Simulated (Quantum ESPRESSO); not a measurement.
## Angle-resolved view of monolayer T-PtS2, strain +3 %

How far below the vacuum do the levels of monolayer T-PtS2, strain +3 % lie, and where along the normal do they sit? Spin–orbit coupling is left out of the bands unless a step names it.

Method: DFT, PBEsol, plane waves, ultrasoft GBRV pseudopotentials, scalar-relativistic, in Quantum ESPRESSO 7.5.

## (1) Set-up

The cell holds 3 atoms: 2 S and 1 Pt. Cell: a = 3.649 Å, b = 3.649 Å, c = 17.288 Å, α = 90.0°, β = 90.0°, γ = 120.0°. It derives from PtS2. How the cell was made: sheets cut from a layered crystal; 1 sheet; biaxial strain (%): 3. Regions: L1, 1 atom (1 S); L2, 1 atom (1 Pt); L3, 1 atom (1 S). Vacuum lies along c.

## (2) Relaxation

The cut or typed positions aren't at rest, and spectra shift with geometry, so the relaxation comes first. A dispersion term is on.

Input file relax.in:

```
&control
  calculation = 'relax'
  prefix = 'pes'
  outdir = './tmp'
  pseudo_dir = './pp'
  tprnfor = .true.
  nstep = 45
  forc_conv_thr = 0.00117
/
&system
  ibrav = 0
  nat = 3
  ntyp = 2
  ecutwfc = 40.0
  ecutrho = 200.0
  occupations = 'smearing'
  nbnd = 22
  smearing = 'fd'
  degauss = 0.00147
  vdw_corr = 'dft-d3'
  dftd3_version = 4
/
&electrons
  conv_thr = 1.8e-08
  mixing_beta = 0.3
  electron_maxstep = 120
  mixing_mode = 'local-TF'
/
&ions
/
ATOMIC_SPECIES
S 32.0600 s_pbesol_v1.4.uspp.F.UPF
Pt 195.0840 pt_pbesol_v1.4.uspp.F.UPF
CELL_PARAMETERS angstrom
 3.649496000 0.000000000 0.000000000
 -1.824748000 3.160556247 0.000000000
 0.000000000 0.000000000 17.287615200
ATOMIC_POSITIONS crystal
S 0.333333333 0.666666667 0.566163412
Pt 0.000000000 0.000000000 0.500000000
S 0.666666667 0.333333333 0.433836588
K_POINTS automatic
6 6 1 0 0 0
```

Launch:

```console
OMP_NUM_THREADS=1 mpirun -n 4 pw.x -nk 4 -in relax.in > relax.out
```

The program printed:

```text
Program PWSCF v.7.5 starts

     This program is part of the open-source Quantum ESPRESSO suite
     for quantum simulation of materials; please cite
         "P. Giannozzi et al., J. Phys.:Condens. Matter 21 395502 (2009);
         "P. Giannozzi et al., J. Phys.:Condens. Matter 29 465901 (2017);
         "P. Giannozzi et al., J. Chem. Phys. 152 154105 (2020);
          URL
     in publications or presentations arising from this work. More details at

     Parallel version (MPI & OpenMP), running on       4 processor cores
     Number of MPI processes:                 4
     Threads/MPI process:                     1

     MPI processes distributed on     1 nodes
     23060 MiB available memory on the printing compute node when the environment starts

     Current dimensions of program PWSCF are:
     Max number of different atomic species (ntypx) = 10
     Max number of k-points (npk) =  40000
     Max angular momentum in pseudopotentials (lmaxx) =  4
     Message from routine setup:
     using ibrav=0 with symmetry is DISCOURAGED, use correct ibrav instead

     K-points division:     npool     =       4
     Subspace diagonalization in iterative solution of the eigenvalue problem:
     a serial algorithm will be used

     G-vector sticks info
     --------------------
     sticks:   dense  smooth     PW     G-vecs:    dense   smooth      PW
     Sum         649     517    163                64323    45947    7627

     Using Slab Decomposition

     bravais-lattice index     =            0
     lattice parameter (alat)  =       6.8965  a.u.
     unit-cell volume          =    1345.6376 (a.u.)^3
     number of atoms/cell      =            3
     number of atomic types    =            2
     number of electrons       =        28.00
     number of Kohn-Sham states=           22
     kinetic-energy cutoff     =      40.0000  Ry
     charge density cutoff     =     200.0000  Ry
     scf convergence threshold =      1.8E-08
     mixing beta               =       0.3000
     number of iterations used =            8  local-TF  mixing
     energy convergence thresh.=      1.0E-04
     force convergence thresh. =      1.2E-03
     Exchange-correlation= SLA  PW   PSX  PSC
                           (   1   4  10   8   0   0   0)
     nstep                     =           45

     celldm(1)=   6.896548  celldm(2)=   0.000000  celldm(3)=   0.000000
     celldm(4)=   0.000000  celldm(5)=   0.000000  celldm(6)=   0.000000

     crystal axes: (cart. coord. in units of alat)
               a(1) = (   1.000000   0.000000   0.000000 )
               a(2) = (  -0.500000   0.866025   0.000000 )
               a(3) = (   0.000000   0.000000   4.736987 )

     reciprocal axes: (cart. coord. in units 2 pi/alat)
               b(1) = (  1.000000  0.577350 -0.000000 )
               b(2) = (  0.000000  1.154701  0.000000 )
               b(3) = (  0.000000 -0.000000  0.211105 )

     PseudoPot. # 1 for S  read from file:
     ./pp/s_pbesol_v1.4.uspp.F.UPF
     Pseudo is Ultrasoft + core correction, Zval =  6.0
     Generated by new atomic code, or converted to UPF format
     Using radial grid of  907 points,  6 beta functions with:
                l(1) =   0
                l(2) =   0
                l(3) =   1
                l(4) =   1
                l(5) =   2
                l(6) =   2
     Q(r) pseudized with  8 coefficients,  rinner =    1.300   1.300   1.300
                                                       1.300   1.300

     PseudoPot. # 2 for Pt read from file:
     ./pp/pt_pbesol_v1.4.uspp.F.UPF
     Pseudo is Ultrasoft + core correction, Zval = 16.0
     Generated by new atomic code, or converted to UPF format
     Using radial grid of  985 points,  6 beta functions with:
                l(1) =   0
                l(2) =   0
                l(3) =   1
                l(4) =   1
                l(5) =   2
                l(6) =   2
     Q(r) pseudized with  8 coefficients,  rinner =    1.300   1.300   1.300
                                                       1.300   1.300

     atomic species   valence    mass     pseudopotential
     S                 6.00    32.06000     S ( 1.00)
     Pt               16.00   195.08400     Pt( 1.00)

     12 Sym. Ops., with inversion, found

   Cartesian axes

     site n.     atom                  positions (alat units)
         1        S      tau(   1) = (  -0.0000000   0.5773503   2.6819087  )
         2        Pt     tau(   2) = (   0.0000000   0.0000000   2.3684935  )
         3        S      tau(   3) = (   0.5000000   0.2886751   2.0550783  )

     --------------------------------------------
     DFT-D3 Dispersion Correction (3-body terms):
     --------------------------------------------
       Reference C6 values for interpolation:

         atom   Coordination number   C6
         S          0.000           268.01
         S          0.995           261.99
         S          1.990           251.62
         Pt         0.000           782.29
         Pt         1.919           692.72
         Pt         6.667           673.75

       Values used:

         atom   Coordination number  R0_AB[au]  C6      C8
         S          3.339            3.128    251.62  12327.25
         Pt         6.069            3.168    673.75  70061.90
         S          3.339            3.128    251.62  12327.25

         Molecular C6 ( Ry / a.u.^6 ) =      3322.79

     number of k points=     7  Fermi-Dirac smearing, width (Ry)=  0.0015
                       cart. coord. in units 2pi/alat
        k(    1) = (   0.0000000   0.0000000   0.0000000), wk =   0.0555556
        k(    2) = (   0.0000000   0.1924501   0.0000000), wk =   0.3333333
        k(    3) = (   0.0000000   0.3849002   0.0000000), wk =   0.3333333
        k(    4) = (   0.0000000  -0.5773503   0.0000000), wk =   0.1666667
        k(    5) = (   0.1666667   0.2886751   0.0000000), wk =   0.3333333
        k(    6) = (   0.1666667   0.4811252   0.0000000), wk =   0.6666667
        k(    7) = (   0.3333333   0.5773503   0.0000000), wk =   0.1111111

     Dense  grid:    64323 G-vectors     FFT dimensions: (  32,  32, 150)

     Smooth grid:    45947 G-vectors     FFT dimensions: (  27,  27, 135)

     Estimated max dynamical RAM per process >      99.03 MB

     Estimated total dynamical RAM >     349.01 MB

     Initial potential from superposition of free atoms

     starting charge      27.4999, renormalised to      28.0000

     negative rho (up, down):  1.812E-01 0.000E+00
     Starting wfcs are   20 randomized atomic wfcs +    2 random wfcs

     total cpu time spent up to now is        0.8 secs

[...]
estimated scf accuracy    <       0.97053070 Ry

     iteration #  3     ecut=    40.00 Ry     beta= 0.30
     Davidson diagonalization with overlap
     ethr =  3.47E-03,  avg # of iterations =  2.0

     negative rho (up, down):  1.780E-01 0.000E+00

     total cpu time spent up to now is        4.0 secs

     total energy              =    -258.69148098 Ry
     estimated scf accuracy    <       0.02733452 Ry

     iteration #  4     ecut=    40.00 Ry     beta= 0.30
     Davidson diagonalization with overlap
     ethr =  9.76E-05,  avg # of iterations =  6.9

     negative rho (up, down):  1.895E-01 0.000E+00

     total cpu time spent up to now is        5.2 secs

     total energy              =    -258.69833577 Ry
     estimated scf accuracy    <       0.01593887 Ry

     iteration #  5     ecut=    40.00 Ry     beta= 0.30
     Davidson diagonalization with overlap
     ethr =  5.69E-05,  avg # of iterations =  1.4

     negative rho (up, down):  1.878E-01 0.000E+00

     total cpu time spent up to now is        6.2 secs

     total energy              =    -258.69832382 Ry
     estimated scf accuracy    <       0.00299565 Ry

     iteration #  6     ecut=    40.00 Ry     beta= 0.30
     Davidson diagonalization with overlap
     ethr =  1.07E-05,  avg # of iterations =  4.9

     negative rho (up, down):  1.814E-01 0.000E+00

     total cpu time spent up to now is        7.3 secs

     total energy              =    -258.69846514 Ry
     estimated scf accuracy    <       0.00162638 Ry

     iteration #  7     ecut=    40.00 Ry     beta= 0.30
     Davidson diagonalization with overlap
     ethr =  5.81E-06,  avg # of iterations =  7.1

     negative rho (up, down):  1.813E-01 0.000E+00

     total cpu time spent up to now is        8.5 secs

     total energy              =    -258.69872193 Ry
     estimated scf accuracy    <       0.00037456 Ry

     iteration #  8     ecut=    40.00 Ry     beta= 0.30
     Davidson diagonalization with overlap
     ethr =  1.34E-06,  avg # of iterations =  5.3

     negative rho (up, down):  1.756E-01 0.000E+00

     total cpu time spent up to now is        9.6 secs

     total energy              =    -258.69832915 Ry
     estimated scf accuracy    <       0.00072716 Ry

     iteration #  9     ecut=    40.00 Ry     beta= 0.30
     Davidson diagonalization with overlap
     ethr =  1.34E-06,  avg # of iterations =  8.0

     negative rho (up, down):  1.735E-01 0.000E+00

     total cpu time spent up to now is       10.8 secs

     total energy              =    -258.69842228 Ry
     estimated scf accuracy    <       0.00003710 Ry

     iteration # 10     ecut=    40.00 Ry     beta= 0.30
     Davidson diagonalization with overlap
     ethr =  1.32E-07,  avg # of iterations =  5.7

     negative rho (up, down):  1.713E-01 0.000E+00

     total cpu time spent up to now is       11.9 secs

     total energy              =    -258.69834405 Ry
     estimated scf accuracy    <       0.00019356 Ry

     iteration # 11     ecut=    40.00 Ry     beta= 0.30
     Davidson diagonalization with overlap
     ethr =  1.32E-07,  avg # of iterations =  6.9

     negative rho (up, down):  1.713E-01 0.000E+00

     total cpu time spent up to now is       13.0 secs

     total energy              =    -258.69836824 Ry
     estimated scf accuracy    <       0.00000347 Ry

     iteration # 12     ecut=    40.00 Ry     beta= 0.30
     Davidson diagonalization with overlap
     ethr =  1.24E-08,  avg # of iterations =  1.9

     negative rho (up, down):  1.713E-01 0.000E+00

     total cpu time spent up to now is       14.0 secs

     total energy              =    -258.69836820 Ry
     estimated scf accuracy    <       0.00000127 Ry

     iteration # 13     ecut=    40.00 Ry     beta= 0.30
     Davidson diagonalization with overlap
     ethr =  4.53E-09,  avg # of iterations =  2.0

     negative rho (up, down):  1.713E-01 0.000E+00

     total cpu time spent up to now is       14.7 secs

     End of self-consistent calculation

          k = 0.0000 0.0000 0.0000 (  5687 PWs)   bands (ev):

   -54.8241 -54.8241 -54.6075 -16.0431 -13.4821  -7.7541  -7.7541  -6.9048
    -4.8409  -4.8409  -2.5220  -2.4956  -2.3730  -2.3730   1.2859   1.2859
     3.4096   3.7330   4.2521   4.2651   5.6400   6.1145

          k = 0.0000 0.1925 0.0000 (  5702 PWs)   bands (ev):

   -54.8280 -54.8251 -54.6070 -15.7162 -13.6168  -7.5981  -7.5345  -6.6611
    -5.3814  -5.0723  -3.6522  -2.3523  -2.0235  -1.9782   0.0836   0.9368
     4.0617   4.3949   4.5709   4.8767   5.6332   6.3426

          k = 0.0000 0.3849 0.0000 (  5728 PWs)   bands (ev):

   -54.8358 -54.8271 -54.6060 -14.9160 -13.8870  -7.6128  -7.1118  -6.5900
    -5.7017  -5.1232  -4.0744  -3.0672  -3.0619  -2.2103   0.0597   0.9229
     3.6629   5.2974   5.4949   5.8214   6.4763   7.2416

          k = 0.0000-0.5774 0.0000 (  5774 PWs)   bands (ev):

   -54.8396 -54.8281 -54.6056 -14.3413 -14.0790  -8.3141  -6.9635  -5.8148
    -5.6629  -4.3077  -4.3001  -4.2365  -3.5549  -3.0990   0.6890   1.0975
     3.6323   4.8097   6.5921   7.0474   7.5376   7.5488

          k = 0.1667 0.2887 0.0000 (  5749 PWs)   bands (ev):

   -54.8331 -54.8273 -54.6063 -15.1449 -13.8144  -7.3038  -7.2655  -6.5755
    -5.6740  -5.6165  -4.0917  -2.7792  -2.5220  -1.7992   0.0380   0.2420
     4.7279   5.0072   5.0078   5.9092   6.0371   6.9420

          k = 0.1667 0.4811 0.0000 (  5769 PWs)   bands (ev):

   -54.8377 -54.8300 -54.6056 -14.3987 -14.0274  -7.8519  -7.0655  -6.3603
    -5.4747  -5.4287  -4.2709  -3.8459  -3.1794  -2.3893   0.2882   0.5579
     4.3176   5.8409   6.3984   6.7643   7.2804   7.7197

          k = 0.3333 0.5774 0.0000 (  5733 PWs)   bands (ev):

   -54.8350 -54.8350 -54.6053 -14.0982 -14.0982  -7.5052  -7.1059  -7.1059
    -5.3569  -5.3569  -4.4875  -3.9995  -2.7410  -2.7410   0.2187   0.2187
     5.0288   7.0813   7.1689   7.1690   7.2224   7.9482

     the Fermi energy is    -0.7376 ev

!    total energy              =    -258.69836854 Ry
     estimated scf accuracy    <       0.00000002 Ry
     smearing contrib. (-TS)   =       0.00000000 Ry
     internal energy E=F+TS    =    -258.69836854 Ry

     The total energy is F=E-TS. E is the sum of the following terms:
     one-electron contribution =    -929.62030156 Ry
     hartree contribution      =     467.70423784 Ry
     xc contribution           =     -73.25763641 Ry
     ewald contribution        =     276.51742190 Ry
     DFT-D3 Dispersion         =      -0.04209032 Ry

     convergence has been achieved in  13 iterations

     negative rho (up, down):  1.713E-01 0.000E+00

     Forces acting on atoms (cartesian axes, Ry/au):

     atom    1 type  1   force =     0.00000000    0.00000000    0.00116095
     atom    2 type  2   force =     0.00000000    0.00000000    0.00000000
     atom    3 type  1   force =     0.00000000    0.00000000   -0.00116095

     Total force =     0.001642     Total SCF correction =     0.000009

     BFGS Geometry Optimization
     Energy error            =      2.7E-06 Ry
     Gradient error          =      1.2E-03 Ry/Bohr

     bfgs converged in   1 scf cycles and   0 bfgs steps
     (criteria: energy <  1.0E-04 Ry, force <  1.2E-03 Ry/Bohr)

     End of BFGS Geometry Optimization

     Final energy             =    -258.6983685444 Ry
Begin final coordinates

ATOMIC_POSITIONS (crystal)
S                0.3333333330        0.6666666670        0.5661634120
Pt               0.0000000000        0.0000000000        0.5000000000
S                0.6666666670        0.3333333330        0.4338365880
End final coordinates

     XML data file, charge density, pseudopotentials, collected wavefunctions

     Called by init_run:

     Called by electrons:

     Called by c_bands:

     Called by *egterg:

     Called by h_psi:
                                        0.00s GPU  (     130 calls)

     General routines

     Parallel routines

=------------------------------------------------------------------------------=
   JOB DONE.
=------------------------------------------------------------------------------=
```

Elapsed: 16 s, on 4 MPI ranks of Arm Neoverse V1, shared host; 62 s of CPU time.

Hardly anything moved in the relaxation; the energy changed by under 0.2 meV an atom.

A gap read on the k-mesh alone can miss the band edges.

Numbers from this step:

| Quantity | Value |
| --- | --- |
| free energy | -3519.7706 eV |
| Fermi energy | -0.7376 eV |
| gap on the k-mesh | 1.837 eV |

(Continued in part 2 of 3.)

[Logs are printed without paths, hosts, clocks, repeated set-up lines and the standing remarks that a program may print on its own settings, such as how far it seeks lower states.]

[Hosts, paths, dates, database ids (printed as entryN), source tags and the programs' standing remarks are cut or masked in the printed files.]

[Maps of the electrostatic potential energy from the unnamed code leave out the sawtooth potential of an applied field or a dipole correction, so their vacuum need not be flat; work functions include it.]
